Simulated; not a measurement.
## BP (F-43m):Mg_B, thermodynamic levels from a 54-atom cell

Charge states of Mg_B in BP (F-43m), set against the band edges. Model: a cell of 54 host atoms with 1 B taken out and 1 Mg put in.

Main program and level: unnamed code; place-levels on r2SCAN runs: charge-transition levels and formation energies with image-charge correction and potential alignment at the atomic sites; PAW set soft_1.

## 1. The starting structure

The cell holds 54 atoms: 26 B, 27 P and 1 Mg. Its edges and angles: a = 9.623 Å, b = 9.623 Å, c = 9.623 Å, α = 60.0°, β = 60.0°, γ = 60.0°. It derives from BP (space group F-43m). Nearest the centre at fractional (0.667, 0.333, 0.667): Mg47 at 0.00 Å, P22 at 1.96 Å, P40 at 1.96 Å, P24 at 1.96 Å, P28 at 1.96 Å, B41 at 3.21 Å, B35 at 3.21 Å, B29 at 3.21 Å.

Screening for the image-charge correction: ε∞ = 9.31, ε0 = 9.42, computed on the host (DFPT, PBEsol, on the r2SCAN cell), and a cell off the functional's own equilibrium shifts the ionic part.

The cell's shortest repeat is 9.6 Å.

## 2. The runs of each charge state

A transition level is the Fermi level at which two charge states cost the same, so each charge needs its own total energy, at its own relaxed structure.

Random displacements of about 0.05 Å break the site symmetry at the start, so that the relaxation can reach a distorted minimum if there is one. Forces are taken on a 2×2×2 shifted mesh. The cell holds 1 electron more than the neutral one, with a uniform background that keeps it neutral on the whole.

The sampling was tested on the host first: at the k-points planned (1x1x1 shifted 0.25 0.25 0.25) its energy lies 0.152 eV an atom from the dense-mesh value, so the final energies take a denser sampling.

One state's input; the others differ in charge, spin, start and seed, and in occupations where the table says so.

File qm1.relax/input.yaml:

```yaml
crystal:
  lattice:
    - [0.0, 6.80455623, 6.80455623]
    - [6.80455623, 0.0, 6.80455623]
    - [6.80455623, 6.80455623, 0.0]
  atoms:
    - { symbol: B, position: [0.0, 0.0, 0.0] }
    - { symbol: P, position: [0.25, 0.25, 0.25] }
[... 2 atom lines left out ...]
    - { symbol: B, position: [0.0, 0.0, 0.66666667] }
    - { symbol: P, position: [0.25, 0.25, 0.91666667] }
[... 2 atom lines left out ...]
    - { symbol: B, position: [0.0, 0.33333333, 0.33333333] }
    - { symbol: P, position: [0.25, 0.58333333, 0.58333333] }
    - { symbol: B, position: [0.0, 0.33333333, 0.66666667] }
[... 10 atom lines left out ...]
    - { symbol: P, position: [0.58333333, 0.25, 0.58333333] }
[... 1 atom line left out ...]
    - { symbol: P, position: [0.58333333, 0.25, 0.91666667] }
    - { symbol: B, position: [0.33333333, 0.33333333, 0.0] }
    - { symbol: P, position: [0.58333333, 0.58333333, 0.25] }
[... 1 atom line left out ...]
    - { symbol: P, position: [0.58333333, 0.58333333, 0.58333333] }
    - { symbol: B, position: [0.33333333, 0.33333333, 0.66666667] }
[... 5 atom lines left out ...]
    - { symbol: B, position: [0.33333333, 0.66666667, 0.66666667] }
[... 1 atom line left out ...]
    - { symbol: B, position: [0.66666667, 0.0, 0.0] }
[... 2 atom lines left out ...]
    - { symbol: P, position: [0.91666667, 0.25, 0.58333333] }
    - { symbol: B, position: [0.66666667, 0.0, 0.66666667] }
[... 1 atom line left out ...]
    - { symbol: B, position: [0.66666667, 0.33333333, 0.0] }
[... 1 atom line left out ...]
    - { symbol: B, position: [0.66666667, 0.33333333, 0.33333333] }
[... 1 atom line left out ...]
    - { symbol: Mg, position: [0.66666667, 0.33333333, 0.66666667] }
[... 3 atom lines left out ...]
    - { symbol: B, position: [0.66666667, 0.66666667, 0.33333333] }
[... 1 atom line left out ...]
    - { symbol: B, position: [0.66666667, 0.66666667, 0.66666667] }
    - { symbol: P, position: [0.91666667, 0.91666667, 0.91666667] }
  host:
    repeats: [3, 3, 3]
    atoms:
      - { symbol: B, position: [0.0, 0.0, 0.0] }
      - { symbol: P, position: [0.75, 0.75, 0.75] }
total_charge: -1
basis:
  ecutwfc: 500
  xc_grid: 2
hamiltonian:
  xc: r2scan
  pseudopotentials: { kind: paw, paw: { folder: soft_1 } }
kpoints:
  mp_grid: { grid: [2, 2, 2], shift: [0.5, 0.5, 0.5] }
scf:
  occupations: { method: fixed }
  max_iter: 80
output:
  forces: true
  charged_corrections:
    epsilon: 9.31
    static_epsilon: 9.42
    defect_position: [0.666667, 0.333333, 0.666667]
relax:
  f_tol: 0.02
  max_steps: 80
  random_displacement: { amplitude: 0.05, seed: 8130 }
checkpoint:
  write: "../qm1.relax.run"
  compress: false
  write_wavefunctions: true
  write_every: 100000
```

The run is started by

```console
> dft run input.yaml --threads 4 --pin off --max-ram 7536MiB --backend cpu --events-out ev --progress --plain --runs-dir out
```

The run of this state that the levels use, under r2SCAN:

File qm1.point/input.yaml:

```yaml
crystal:
  checkpoint: "../qm1.relax.run"
  host: checkpoint
total_charge: -1
basis:
  ecutwfc: 500
  xc_grid: 2
hamiltonian:
  xc: r2scan
  pseudopotentials: { kind: paw, paw: { folder: soft_1 } }
kpoints:
  mp_grid: { grid: [2, 2, 2], shift: [0.5, 0.5, 0.5] }
scf:
  occupations: { method: fixed }
  max_iter: 80
output:
  forces: true
  eigenvalues: true
  charged_corrections:
    epsilon: 9.31
    static_epsilon: 9.42
    defect_position: [0.666667, 0.333333, 0.666667]
  eigenstates: { localisation: true }
  populations: true
  band_densities: [{ bands: [v1, v1] }, { bands: [c1, c1] }]
  write_density: true
  write_potential: true
  volumetric_format: npy
  elf: true
checkpoint:
  read: "../qm1.relax.run"
  write: "../qm1.point.run"
  compress: false
  write_wavefunctions: false
  write_every: 100000
```

Relaxations under r2SCAN at a 2×2×2 shifted mesh; times on 4 threads of Arm Neoverse V2, shared host:

```tsv
charge	moment (μB)	occupations	outcome	steps	largest displacement against the far atoms (Å)	time
−1	0	fixed	converged	6	0.27	2.6 min
0	1	fixed	converged	9	0.32	11 min
+1	0	fixed	converged	9	0.36	3.9 min
+1	2	fixed	converged	8	0.34	8.7 min
```

Single points under r2SCAN at a 2×2×2 shifted mesh; times on 4 threads of Arm Neoverse V2, shared host:

```tsv
charge	moment (μB)	occupations	outcome	time
−1	0	fixed	converged	26 s
0	1	fixed	converged	54 s
+1	0	fixed	converged	27 s
+1	2	fixed	converged	54 s
```

Distances (Å) from Mg47 to the nearest atoms after relaxation with r2SCAN:

```tsv
charge	moment (μB)	1.	2.	3.	4.	5.	6.
−1	0	P 2.23	P 2.23	P 2.23	P 2.23	B 3.24	B 3.24
0	1	P 2.24	P 2.26	P 2.26	P 2.27	B 3.22	B 3.22
+1	0	P 2.25	P 2.28	P 2.29	P 2.30	B 3.18	B 3.18
+1	2	P 2.28	P 2.28	P 2.28	P 2.28	B 3.23	B 3.23
```

## 3. place-levels, r2SCAN

A charged cell interacts with its images and the background, and its potential has another zero than the host's. place-levels removes the first by a point-charge model, screened by the static dielectric constant since the ions have relaxed around the charge, and the second by comparing potentials at atoms far from the defect.

The host is a run of the defect-free crystal in the same cutoffs, grids and k-points, so that basis and sampling errors cancel in part in the differences. The host is run in a cell of 2 atoms on a matching mesh. Its band edges are searched through the zone by a band path, so the gap is smaller than, or equal to, that on the mesh. Chemical potentials are energies per atom of B (alpha-rhombohedral (B12)) and Mg (hcp), run with the same functional and cutoff.

File levels.point.yaml:

```yaml
host:
  run: host.point.run
states: [qm1.point.run, q0_M1.point.run, qp1.point.run, qp1_M2.point.run]
geometry_from:
  qm1.point.run: qm1.relax.run
  q0_M1.point.run: q0_M1.relax.run
  qp1.point.run: qp1.relax.run
  qp1_M2.point.run: qp1_M2.relax.run
  host.point.run: host.relax.run
chemical_potentials:
  B:
    energy: -156.554104
    dataset: <sha256 of the dataset>
  Mg:
    energy: -1926.407918
    dataset: "<sha256 of the dataset>"
epsilon: 9.31
static_epsilon: 9.42
vertical:
  - { from: qm1.point.run, to: qm1.point_neutral.run }
  - { from: qp1.point.run, to: qp1.point_neutral.run }
  - { from: qp1_M2.point.run, to: qp1_M2.point_neutral.run }
```

The run is started by

```console
> dft place-levels levels.point.yaml -- --threads 4 --pin off --max-ram 7536MiB
```

Numbers of over 12 decimals in the logs are rounded to 6 here.

Log:

```text
[... repeated set-up lines and file paths are left out, and long positions are rounded to six places ...]
(+1/0) 0.039 eV above the valence edge, 1.368 eV under the conduction edge
(0/-1) 0.514 eV above the valence edge, 0.893 eV under the conduction edge
formation energy of charge +1: +4.776 eV with the Fermi level at the valence edge
formation energy of charge 0: +4.815 eV with the Fermi level at the valence edge
formation energy of charge -1: +5.330 eV with the Fermi level at the valence edge
vertical -1 to 0: no energy, since no alignment is typed
  the change from vertical[0].from (qm1.point.run) to vertical[0].to (qm1.point_neutral.run): by its potential at epsilon 9.31 it stands at 0.644 0.285 0.630, with an rms radius of about 2.9 Å (1.8 1.5 1.7 Å across the planes of the cell's vectors); [...]
vertical +1 to 0: no energy, since no alignment is typed
  the change from vertical[1].from (qp1.point.run) to vertical[1].to (qp1.point_neutral.run): by its potential at epsilon 9.31 it stands at 0.606 0.278 0.620, with an rms radius of about 3.3 Å (1.8 1.9 2.0 Å across the planes of the cell's vectors); [...]
vertical +1 to 0: no energy, since no alignment is typed
  the change from vertical[2].from (qp1_M2.point.run) to vertical[2].to (qp1_M2.point_neutral.run): by its potential at epsilon 9.31 it stands at 0.595 0.269 0.602, with an rms radius of about 2.0 Å (1.0 1.3 1.3 Å across the planes of the cell's vectors); [...]
  edges by r2scan, gap 1.407 eV; the host is sampled to repeats of 19.25 Å
  the defect's cells are sampled to repeats of 19.25 Å, like sampling
  charge +1: -26524.8976 eV with its correction of +0.267 eV, at epsilon 9.42, aligned at sites: +0.0100 eV, mean over 19 atomic sites at or beyond 4.81 Å from the defect at [0.6667, 0.3333, 0.6667], with +0.000000 for the charge's moments and without [...]
  charge 0: +0.000 eV for its dipole among its images, +0.056 omitted
  charge -1: -26505.8853 eV with its correction of +0.113 eV, at epsilon 9.42, aligned at sites: +0.1447 eV, mean over 19 atomic sites at or beyond 4.81 Å from the defect at [0.6667, 0.3333, 0.6667], with +0.000000 for the charge's moments and without [...]
  charge +1: states[2] (qp1.point.run) stands 0.044 eV higher, with a moment of 0.00 μB against 2.00
  of states[3] (qp1_M2.point.run): its alignment with the host at atomic sites is doubtful: the mean over the far sites moves by -0.0773 eV from their farther parts to their nearer, more than 0.05 eV. [...]
  of states[1] (q0_M1.point.run): its alignment with the host at atomic sites is doubtful: the mean over the far sites moves by +0.0710 eV from their farther parts to their nearer, more than 0.05 eV. [...]
  of states[0] (qm1.point.run): it parts from the run at its places by a charge that spreads by about 1.8 Å along one vector (1.4 Å or more is wide), by its potential at epsilon 9.31, taken for that of held ions (one typed too small widens it), where the cell [...]
  of states[2] (qp1.point.run): it parts from the run at its places by a charge that spreads by about 2 Å along one vector (1.4 Å or more is wide), by its potential at epsilon 9.31, taken for that of held ions (one typed too small widens it), where the cell [...]
  of vertical[0].from (qm1.point.run): it parts from the run at its places by a charge that spreads by about 1.8 Å along one vector (1.4 Å or more is wide), by its potential at epsilon 9.31, taken for that of held ions (one typed too small widens it), where [...]
  of vertical[0].to (qm1.point_neutral.run): band_overlap_at_count; stability_check_not_made
  of vertical[1].from (qp1.point.run): band_overlap_at_count; of the run under geometry_from: band_overlap_at_count; [...]
  of vertical[1].to (qp1.point_neutral.run): band_overlap_at_count; stability_check_not_made
  of vertical[2].from (qp1_M2.point.run): stability_check_not_made
  of vertical[2].to (qp1_M2.point_neutral.run): band_overlap_at_count; stability_check_not_made
```

The job ended after 0.43 s (4 threads of Arm Neoverse V2, shared host).

Levels between the charges placed, in eV above the valence top:

```tsv
	gap (eV)	(+1/0)	(0/−1)
r2SCAN	1.41	0.04	0.51
```

Corrections by state:

```tsv
charge	moment (μB)	image terms and alignment (eV)	band filling (eV)	ε used	over the lowest of its charge, as the program ranks them, band filling apart (eV)
+1	2.0	0.267	-	9.42	0.000
0	1.0	0.000	-	-	0.000
−1	0.0	0.113	-	9.42	0.000
+1	0.0	0.247	-	9.42	0.044
```

The charged structures listed were also run neutral, and place-levels reads from each pair, by the potential or the spins, how wide the charge is by which they differ; that can be the carrier of either run.

```tsv
charge	rms radius (Å)	spread where it is widest against the cell (Å)	wide from (Å)	reading
+1	2.0	1.28	1.36	narrow
−1	2.9	1.85	1.36	wide
```

The neutral runs of these pairs need not share the spin of the lowest neutral state, and very wide values only mean spread over the cell.

From the program's caveats on the states, each cut to its opening words:

- charge +1 (2 μB): its alignment with the host at atomic sites is doubtful: the mean over the far sites moves by -0.0773 eV from their farther parts to their nearer, more than [...]
- charge +1 (2 μB), 0 (1 μB): flagged: stability check not made
- charge 0 (1 μB): its alignment with the host at atomic sites is doubtful: the mean over the far sites moves by +0.0710 eV from their farther parts to their nearer, more than [...]
- charge 0 (1 μB): the far atoms show a dipole or second moment of the defect's charge, for which the correction takes or leaves out 0.056 eV: further moments aren't read, and [...]
- charge 0 (1 μB), +1: filled levels lie above empty ones at the fixed electron count
- charge −1: it parts from the run at its places by a charge that spreads by about 1.8 Å along one vector (1.4 Å or more is wide), by its potential at epsilon 9.31, taken [...]
- charge −1: its alignment with the host at atomic sites is doubtful: the mean over the far sites moves by +0.2087 eV from their farther parts to their nearer, more than [...]
- charge +1: it parts from the run at its places by a charge that spreads by about 2 Å along one vector (1.4 Å or more is wide), by its potential at epsilon 9.31, taken for [...]
- charge +1: its alignment with the host at atomic sites is doubtful: the mean over the far sites moves by -0.0587 eV from their farther parts to their nearer, more than [...]

The host's formation energy from the elements is -0.484 eV per atom; it sets how far the chemical potentials can move.

Limit set by the element alone; other compounds of these elements are not counted. Chemical potentials from the elements' reference states: B 0.00 eV, P -0.97 eV, Mg 0.00 eV. Formation energy by charge state (B-rich; gap 1.41 eV):

```tsv
charge	at valence top (eV)	at conduction bottom (eV)	correction included (eV)
+1	4.78	6.18	0.27
0	4.82	4.82	0.00
−1	5.33	3.92	0.11
```

```csv
Fermi level (eV),lowest formation energy (eV)
0.00,4.78
0.13,4.82
0.26,4.82
0.38,4.82
0.51,4.82
0.64,4.69
0.77,4.56
0.90,4.43
1.02,4.31
1.15,4.18
1.28,4.05
1.41,3.92
```

Limit set by the element alone; other compounds of these elements are not counted. Chemical potentials from the elements' reference states: P 0.00 eV, B -0.97 eV, Mg 0.00 eV. Formation energies (P-rich), with the Fermi level at the valence top and at the conduction bottom (gap 1.41 eV):

```tsv
charge	at valence top (eV)	at conduction bottom (eV)	correction included (eV)
+1	3.81	5.22	0.27
0	3.85	3.85	0.00
−1	4.36	2.95	0.11
```

```tsv
Fermi level (eV)	lowest formation energy (eV)
0.00	3.81
0.13	3.85
0.26	3.85
0.38	3.85
0.51	3.85
0.64	3.72
0.77	3.59
0.90	3.47
1.02	3.34
1.15	3.21
1.28	3.08
1.41	2.95
```

## 4. Outcome

```yaml
gap_of_the_host: 1.41 eV (r2SCAN)
level_plus_1_over_0: 0.04 eV above the valence top
level_0_minus_1: 0.51 eV above the valence top
lowest_of_the_charges_placed_just_above_the_valence_top_0p02_ev: +1
lowest_of_the_charges_placed_just_below_the_conduction_bottom_0p02_ev: −1
lowest_formation_energy_at_mid_gap_of_the_charges_run_b_rich: 4.63 eV
lowest_formation_energy_at_mid_gap_of_the_charges_run_p_rich: 3.66 eV
```

**Reading.** Of the charges placed (−1, 0 and +1), the lowest changes at 0.04 eV (+1/0) and 0.51 eV (0/−1) above the valence top, in a gap of 1.41 eV. (+1/0) lies nearer to a band edge than the share of the finite-size correction in it (0.27 eV), and that correction holds for a localised charge alone. (+1/0) lies 0.04 eV from a band edge, less than the doubt on such levels. Charges above +1 and below −1 were not placed, so these runs say nothing of levels that involve them. States placed: +1 at 2 μB and 0 μB; 0 at 1 μB; −1 at 0 μB. Other spin states or structures, where not listed, weren't placed. Mg is taken at its element; compounds, which aren't counted here, bound the chemical potentials and would shift these formation energies. The program doubts the alignment of potentials for at least one state, a sign that the cell is small. What this leaves open: r2SCAN makes the gap too small and tends to spread out bound carriers.

[Logs are printed without paths, hosts, clocks, repeated set-up lines and the standing remarks that a program may print on its own settings, such as how far it seeks lower states.]

[Hosts, paths, dates, database ids (printed as entryN), source tags and the programs' standing remarks are cut or masked in the printed files.]

[Where a table of states has a column of steps, it counts the stored structures, which are thinned; the runs took as many ionic steps or more.]

[A defect's name tells the site on which it was built; relaxed atoms can leave that site.]

[For some hosts the program warned that the k-mesh of the response run may be too coarse for force constants and the static dielectric constant; such warnings are not shown here.]
